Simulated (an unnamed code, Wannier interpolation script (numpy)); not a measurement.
# LaZn: spin Hall conductivity from Wannier functions

Wanted: a Wannier model of LaZn with spin–orbit coupling and its spin Hall conductivity.

Program: the unnamed code. Level of theory: PBE, plane waves, spinors with spin–orbit coupling; Wannier interpolation. Results are calculated unless marked as measured.

## (1) Starting point

Symmetry: Pm-3m, No. 221, cubic system. The conventional cell has a = 3.750 Å, b = 3.750 Å, c = 3.750 Å, α = 90.00°, β = 90.00°, γ = 90.00°. Nearest to La lie 8 Zn at 3.25 Å. Zn has 8 La at 3.25 Å nearest. Farther neighbours are not listed.

The cell is taken from the Crystallography Open Database. 

## (2) SCF on spinors

Without spin–orbit coupling the spin Hall conductivity of a non-magnetic crystal vanishes, so the run uses two-component states. It also sets the energy scale for the windows of the Wannier step. A path through the zone is solved too, as a test for the model.

The input, input.yaml:

```yaml
crystal:
  lattice:
    - [3.75, 0.0, 0.0]
    - [0.0, 3.75, 0.0]
    - [0.0, 0.0, 3.75]
  atoms:
    - { symbol: La, position: [0.5, 0.5, 0.5] }
    - { symbol: Zn, position: [0.0, 0.0, 0.0] }
kpoints:
  mp_grid: { grid: [6, 6, 6] }
  band_path:
    path:
      - [0.0, 0.0, 0.0]
      - [0.0, 0.5, 0.0]
      - [0.5, 0.5, 0.0]
      - [0.0, 0.0, 0.0]
      - [0.5, 0.5, 0.5]
      - [0.0, 0.5, 0.0]
    npoints: 15
scf:
  occupations: { method: fermi_dirac, width: 0.05 }
  n_extra_bands: 37
  max_iter: 120
hamiltonian:
  xc: pbe
magnetization:
  noncollinear: true
  spin_orbit: true
output:
  write_bands: true
  eigenvalues: true
checkpoint:
  write: ck
```

Started as:

```sh
$ dft run input.yaml --threads 4 --pin off --max-ram 9216MiB --backend cpu --events-out ev --progress --plain --runs-dir out
```

Numbers of over 12 decimals in the logs are rounded to 6 here.

Log:

```text
scf.n_extra_bands = 37 over 23 filled bands (N_el = 23.0): the run solves 60 bands
Engine: dft, aarch64-unknown-linux-gnu
Pseudopotentials: kind: paw_fr
Pseudopotential: La, paw_fr, valence charge 11, recommended cutoff 420 eV (normal), La.paw#standard-fr
Pseudopotential: Zn, paw_fr, valence charge 12, recommended cutoff 420 eV (normal), Zn.paw#standard-fr
Functional definition: PBE
  parameter kappa = 0.804
  parameter beta = 0.066725
  exchange = pbe_x(kappa = kappa, mu = beta*pi^2/3)
  correlation = pbe_c(beta = beta)
non-collinear run that drives no moment, with spin-orbit: no starting moment large enough to seed its density (crystal.atoms[].spin), no starting occupations that ask for one, no magnetisation constraint and no magnetic field, so the semilocal B_xc is pinned to zero
Crystal: 2 atoms, lattice volume = 52.734 Å³
Basis set: ecut = 420 eV, 1021 PW (Γ)
Bands: 60, of which v1, the nominal top of the filled ones, is band 23 counted from 1 (22 counted from 0)
Symmetry: 48 space group operations + 48 with time reversal
Magnetic group: BNS 221.93 (UNI 1595), of the structure as read, at distance tolerance 3.8e-5 Å
k-points: 20 of 216
Projection manifold: j_resolved (fully-relativistic pseudo-atomic orbitals)
Non-local potential: La, projectors of the file, l = 0: 3, l = 1: 4, l = 2: 4, l = 3: 6
Non-local potential: Zn, projectors of the file, l = 0: 2, l = 1: 4, l = 2: 6, l = 3: 2
PAW form: soft (Blöchl's): semilocal exchange-correlation on the pseudo side does not see the compensation charge
PAW one-centre angular grid: La, 590 points (default); XC on 64 Gauss nodes
PAW one-centre angular grid: Zn, 590 points (default); XC on 64 Gauss nodes
Initial density: superposition of atomic densities (chi_scale 0.1, normalization cell, long waves kept (reshape's long-wave potential 0.00 eV rms))
Initial wavefunctions: pseudopotential atomic-orbital guess
Functional: x = pbe(κ = 0.804, μ = 0.219515), c = pbe(β = 0.066725)
SCF iter   1: F=—  HF=-9576.269127 eV  |F-HF|=—  |Δ(HF+E_count)|=         —  Δρ=9.42e-2  dr2=4.59e0  dr2_m=0.00e0 (ungated)  ethr=3.10e-3  |M|=0.00e0 ∫|m|=0.00e0 μB  |m|>n=0.0e0 m-floor=0.0e0 τ_xc=0.0e0  β_m=0.30  ⟨swp⟩=6.8  Hψ=3014  notcnv=0  defer=216
preconditioner: auto → Kerker (q_TF=auto, 2.376 Å⁻¹)  [metal: Δε(μ)=0.030 eV  Ē_g=12.579 eV  σ=0.050 eV  W_gap=0.15  n_scr=18 (ndim 8)  ℏωp=23.4 eV  f_vac=0.000  D(μ)=4.35/eV (n_scr^D=56)]
spin=Noncollinear: Kerker preconditioning applied to the charge; magnetization (m_x, m_y, m_z) channels mix plain (no charge-response kernel on spin).
SCF iter   2: F=—  HF=-9575.424126 eV  |F-HF|=—  |Δ(HF+E_count)|=   8.45e-1  Δρ=2.38e-2  dr2=5.69e-1  dr2_m=0.00e0 (ungated)  ethr=3.10e-3  |M|=0.00e0 ∫|m|=0.00e0 μB  |m|>n=0.0e0 m-floor=0.0e0 τ_xc=0.0e0  β_m=0.32  ⟨swp⟩=2.0  Hψ=940  notcnv=0  defer=466
SCF iter   3: F=—  HF=-9575.262491 eV  |F-HF|=—  |Δ(HF+E_count)|=   1.62e-1  Δρ=1.79e-2  dr2=3.19e-1  dr2_m=0.00e0 (ungated)  ethr=2.47e-3  |M|=0.00e0 ∫|m|=0.00e0 μB  |m|>n=0.0e0 m-floor=0.0e0 τ_xc=0.0e0  β_m=0.49  ⟨swp⟩=1.9  Hψ=730  notcnv=0  defer=494
SCF iter   4: F=—  HF=-9575.135866 eV  |F-HF|=—  |Δ(HF+E_count)|=   1.27e-1  Δρ=5.60e-3  dr2=8.49e-3  dr2_m=0.00e0 (ungated)  ethr=1.39e-3  |M|=0.00e0 ∫|m|=0.00e0 μB  |m|>n=0.0e0 m-floor=0.0e0 τ_xc=0.0e0  β_m=0.75  ⟨swp⟩=2.3  Hψ=616  notcnv=0  defer=526
SCF iter   5: F=—  HF=-9575.145943 eV  |F-HF|=—  |Δ(HF+E_count)|=   1.01e-2  Δρ=3.37e-3  dr2=3.24e-3  dr2_m=0.00e0 (ungated)  ethr=3.69e-5  |M|=0.00e0 ∫|m|=0.00e0 μB  |m|>n=0.0e0 m-floor=0.0e0 τ_xc=0.0e0  β_m=0.78  ⟨swp⟩=2.0  Hψ=828  notcnv=0  defer=530
SCF iter   6: F=—  HF=-9575.144928 eV  |F-HF|=—  |Δ(HF+E_count)|=   1.02e-3  Δρ=7.67e-4  dr2=2.01e-4  dr2_m=0.00e0 (ungated)  ethr=1.41e-5  |M|=0.00e0 ∫|m|=0.00e0 μB  |m|>n=0.0e0 m-floor=0.0e0 τ_xc=0.0e0  β_m=0.89  ⟨swp⟩=2.0  Hψ=588  notcnv=0  defer=530
SCF iter   7: F=—  HF=-9575.144889 eV  |F-HF|=—  |Δ(HF+E_count)|=   3.94e-5  Δρ=1.98e-4  dr2=1.36e-5  dr2_m=0.00e0 (ungated)  ethr=8.76e-7  |M|=0.00e0 ∫|m|=0.00e0 μB  |m|>n=0.0e0 m-floor=0.0e0 τ_xc=0.0e0  β_m=0.94  ⟨swp⟩=2.0  Hψ=505  notcnv=0  defer=530
SCF iter   8: F=—  HF=-9575.144886 eV  |F-HF|=—  |Δ(HF+E_count)|=   3.08e-6  Δρ=1.57e-5  dr2=1.46e-7  dr2_m=0.00e0 (ungated)  ethr=5.89e-8  |M|=0.00e0 ∫|m|=0.00e0 μB  |m|>n=0.0e0 m-floor=0.0e0 τ_xc=0.0e0  β_m=0.96  ⟨swp⟩=2.0  Hψ=497  notcnv=0  defer=530
SCF iter   9: F=-9575.144886 eV  HF=-9575.144886 eV  |F-HF|=1.12e-8  |Δ(HF+E_count)|=   3.13e-8  Δρ=6.73e-6  dr2=2.46e-8  dr2_m=0.00e0 (ungated)  ethr=4.35e-10  |M|=0.00e0 ∫|m|=0.00e0 μB  |m|>n=0.0e0 m-floor=0.0e0 τ_xc=0.0e0  ⟨swp⟩=11.1  Hψ=3446  notcnv=0
SCF 1 converged in 9 iterations: F = -9575.144886 eV  dr2 = 2.46e-8
  greatest PAW one-centre occupation: 0.982 electrons in one spin orbital (limit 2), on the Zn atom at site 1 (counted from 0), in its partial waves of l = 2
NSCF: frozen V_eff on 76 k-points
SCF converged after 9 iterations
Magnetization: |M| = 0.0000 μB,  M = (+0.0000, +0.0000, +0.0000) μB
Absolute magnetization: 0.0000 μB (∫|m|)
  site 0: m = (+0.0000, +0.0000, +0.0000) μB, |m| = 0.0000 μB  (R = 1.34 Å)
  site 1: m = (+0.0000, +0.0000, +0.0000) μB, |m| = 0.0000 μB  (R = 1.34 Å)
Free energy (F): -9575.144886 eV
Harris-Foulkes:  -9575.144886 eV  (|F-HF|=1.12e-8)
Internal energy: -9575.121618 eV  (E = F + TS)
E sigma→0 (E₀):  -9575.133252 eV
Entropy (-TS):   -0.023268 eV (-11.634 meV/atom)
Fermi energy:    10.740259 eV
--- Per-component energies (eV) ---
  E_band       = 3.606812
  E_kinetic    = 323.095771
  E_local      = -2090.544985  (includes V_loc(G=0)·N_el)
  E_nonlocal   = 704.376441
  E_hartree    = 859.795713
  E_xc         = -276.839895
  E_vxc        = -199.749981  (∫ρ·V_xc dr)
  E_paw        = -7244.947590  (= ΣΔE_a)
  E_vpaw       = -453.157110  (= ΣTr[D̂ρ^β])
  E_aug_tail   = -0.000359  (compensation charges beyond the density's cutoff)
  E_ewald      = -1850.056713
  E_smearing   = -0.023268  (= −TS)
  E_closure    = -0.000000  (closes the sum)
  Σ components = -9575.144886   (vs F -9575.144886, Δ=0.00e0)
--- Band table (eV; the first three rows and the last of 20) ---
  k-point 0: bands = [... 19 lower, 4.7526, 10.3725, 10.3725, 10.3725, 10.3725, 12.4081, 12.4081, 12.4081, ... 33 higher]
  k-point 1: bands = [... 19 lower, 5.1861, 10.4749, 10.4749, 10.5085, 10.5085, 12.2428, 12.2428, 12.3837, ... 33 higher]
  k-point 2: bands = [... 19 lower, 6.2824, 9.6183, 9.6183, 10.7180, 10.7180, 12.1274, 12.1274, 12.2013, ... 33 higher]
  k-point 19: bands = [... 19 lower, 8.6809, 8.6862, 8.6862, 8.6862, 8.6862, 9.1972, 9.1972, 12.5721, ... 33 higher]
```

It took 14 s on 4 threads of Arm Neoverse V1, shared host; peak memory 0.64 GiB; 55 s of CPU time.

Read from the output:

* Fermi energy: 10.74 eV

The run, held to time reversal, converged; its Fermi energy lies at 10.74 eV on this program's zero.

## (3) The Wannier set

Hall sums need up to millions of k-points, far too many to solve directly. Wannier functions carry the Hamiltonian from a coarse mesh to any point. States in the frozen window are kept exactly on the mesh, and the wide outer window gives the s and p orbitals states to project on.

Trial orbitals: La 6s, La 6p, La 5d, La 4f, Zn 4s, Zn 4p and Zn 3d (50 spinor functions). The windows are counted from the Fermi energy of the run before: outer to 28.1 eV above it, frozen to 3.0 eV.

input.yaml, the sections that differ from step 2:

```yaml
kpoints:
  mp_grid: { grid: [6, 6, 6] }
checkpoint:
  read: ck
output:
  wannier:
    kmesh: [4, 4, 4]
    projections:
      - { species: La, l: s, shell: 6 }
      - { species: La, l: p, shell: 6 }
      - { species: La, l: d, shell: 5 }
      - { species: La, l: f, shell: 4 }
      - { species: Zn, l: s, shell: 4 }
      - { species: Zn, l: p, shell: 4 }
      - { species: Zn, l: d, shell: 3 }
    seedname: w
    disentanglement:
      window: [3.49, 38.82]
      frozen_window: [3.49, 13.74]
      conv_tol: 1.0e-07
      mix: 0.5
    minimise: true
    conv_tol: 1.0e-05
    max_iter: 1500
    write_tb: true
# crystal, scf, hamiltonian, magnetization: as in step 2
```

Log:

```text
La: projections on atomic orbitals take those of the free atom [Kr 4d10] 4f0 5s2 5p6 5d1 6s2, of charge +0.00 (hamiltonian.pseudopotentials.projection_atoms); the dataset's partial waves leave at most 8.5e-6 of an orbital's norm unspanned inside its sphere
La: the file doesn't list 6p, so it is added from the neutral free atom; the dataset's partial waves leave at most 4.4e-4 of an orbital's norm unspanned inside its sphere
Zn: the file doesn't list 4p, so it is added from the neutral free atom; the dataset's partial waves leave at most 2.0e-4 of an orbital's norm unspanned inside its sphere
[...]
Crystal: 2 atoms, lattice volume = 52.734 Å³
Basis set: ecut = 420 eV, 1021 PW (Γ)
Bands: 60, of which v1, the nominal top of the filled ones, is band 23 counted from 1 (22 counted from 0)
Symmetry: 48 space group operations + 48 with time reversal
[...]
k-points: 20 of 216
Projection manifold: j_resolved (fully-relativistic pseudo-atomic orbitals)
[...]
Stability of the state it starts from, as read at its close in the noncollinear treatment: not read negative (Ritz values of 1 − χ₀K, real part plus size of imaginary part, from 0.85 to 0.95, by its mixing steps under the symmetry group of the SCF that read it)
[...]
iter 1 solved again at ethr=3.66e-7 eV; its pass at ethr=3.10e-3 eV (dr2=8.41e-5 eV) is discarded
SCF iter   1: F=—  HF=-9575.144887 eV  |F-HF|=—  |Δ(HF+E_count)|=         —  Δρ=7.05e-6  dr2=2.56e-8  dr2_m=0.00e0 (ungated)  ethr=3.66e-7  |M|=0.00e0 ∫|m|=0.00e0 μB  |m|>n=0.0e0 m-floor=0.0e0 τ_xc=0.0e0  β_m=0.30  ⟨swp⟩=5.0  Hψ=4704  notcnv=0  defer=4
eigensolver tolerance schedule: the retry pair's looser diagonalisation over-reported the residual by 3283.41 of it (diagonalisation noise at 0.63 of the residual, at the tolerance the schedule requests for it); recorded, not acted on — ethr = c·dr2/N_el stays at c = 1.0e-1
[...]
SCF iter   2: F=-9575.144886 eV  HF=-9575.144886 eV  |F-HF|=6.07e-9  |Δ(HF+E_count)|=   1.22e-6  Δρ=4.69e-6  dr2=1.35e-8  dr2_m=0.00e0 (ungated)  ethr=1.11e-10  |M|=0.00e0 ∫|m|=0.00e0 μB  |m|>n=0.0e0 m-floor=0.0e0 τ_xc=0.0e0  ⟨swp⟩=9.2  Hψ=2346  notcnv=0
SCF 1 converged in 2 iterations: F = -9575.144886 eV  dr2 = 1.35e-8
[...]
NSCF: frozen V_eff on 12 k-points
WARN: eigensolver did not converge (k=6): 2 band(s) unlocked after 20 sweeps at ethr=1.43e-12 eV (storage-precision floor; scheduled 1.00e-12 eV) (lowest unlocked band 58, counted from 0; max residual 2.41e-5 eV among the unlocked bands, 2.41e-5 eV over every band; other slots of this pass that fall short are told together in one closing line; warning suppressed until the next SCF loop or pass starts)
WARN: eigensolver did not converge in 2 slots of this pass, the one above among them; of largest residual over every band (k=11): 2 band(s) unlocked (lowest unlocked band 58, counted from 0; max residual 3.70e-1 eV among the unlocked bands, 3.70e-1 eV over every band); of lowest unlocked band (k=6): band 58
the Wannier pass solved 12 of the 64 points of its mesh, and has the states at the others by symmetry: states obtained by the crystal's operations at points that were solved too leave a residual of 5.25e-13 eV (read by the count's bands and the next), within 5.56e-6 eV
[...]
SCF converged after 2 iterations
Magnetization: |M| = 0.0000 μB,  M = (+0.0000, +0.0000, +0.0000) μB
Absolute magnetization: 0.0000 μB (∫|m|)
  site 0: m = (+0.0000, +0.0000, +0.0000) μB, |m| = 0.0000 μB  (R = 1.34 Å)
  site 1: m = (+0.0000, +0.0000, +0.0000) μB, |m| = 0.0000 μB  (R = 1.34 Å)
Free energy (F): -9575.144886 eV
[...]
Internal energy: -9575.121618 eV  (E = F + TS)
E sigma→0 (E₀):  -9575.133252 eV
Entropy (-TS):   -0.023268 eV (-11.634 meV/atom)
Fermi energy:    10.740254 eV
[...]
--- Band table (eV; the first three rows and the last of 20) ---
  k-point 0: bands = [... 19 lower, 4.7527, 10.3725, 10.3725, 10.3725, 10.3725, 12.4081, 12.4081, 12.4081, ... 33 higher]
  k-point 1: bands = [... 19 lower, 5.1861, 10.4749, 10.4749, 10.5085, 10.5085, 12.2428, 12.2428, 12.3837, ... 33 higher]
  k-point 2: bands = [... 19 lower, 6.2824, 9.6183, 9.6183, 10.7180, 10.7180, 12.1274, 12.1274, 12.2012, ... 33 higher]
  k-point 19: bands = [... 19 lower, 8.6809, 8.6862, 8.6862, 8.6862, 8.6862, 9.1972, 9.1972, 12.5721, ... 33 higher]
Wannier search: line search 1 of at most 1500: gauge-dependent spread (as the search counts it) 28.4875935 Å², largest recent change 9.7e0 Å² and fall left 1.2e-1 Å² against conv_tol 1.0e-5 Å², 0 stops escaped
WARN: <dir> 2 periodic images of 2 elements of H(R) lie 4.88e-4 to 1.95e-3 Å beyond their element's nearest image, near the 9.77e-4 Å window within which an element is shared among its images; whether they share it moves the interpolated H(k) by 9.3e-3 eV (Frobenius norm, root mean square over the Brillouin zone); at the model's own mesh points H(k) does not change
```

Wall time 23 s (4 threads); peak memory 0.73 GiB.

Read from the output:

```
gauge-invariant spread                         : 44.86 Å²
total spread                                   : 56.67 Å²
line searches of the spread                    : 67
subspace iterations                            : 50
mean miss of frozen states between mesh points : 0.002316 eV
```

The run warns that some states missed the solver's threshold; the test on the path below shows whether that reached the model.

(Continued in part 2 of 2.)

[Logs and program files are shortened in this print: banners, set-up blocks, solver, clock and traceback lines can be left out without a mark of their own.]

[Logs are printed without paths, hosts, clocks, repeated set-up lines and the standing remarks that a program may print on its own settings, such as how far it seeks lower states.]

[Hosts, paths, dates, database ids (printed as entryN), source tags and the programs' standing remarks are cut or masked in the printed files.]

[Where a cell is said to come from a database of computed structures, the database is the Materials Project.]

[Lattice constants of own cells that a recipe calls measured were typed without a cited source.]
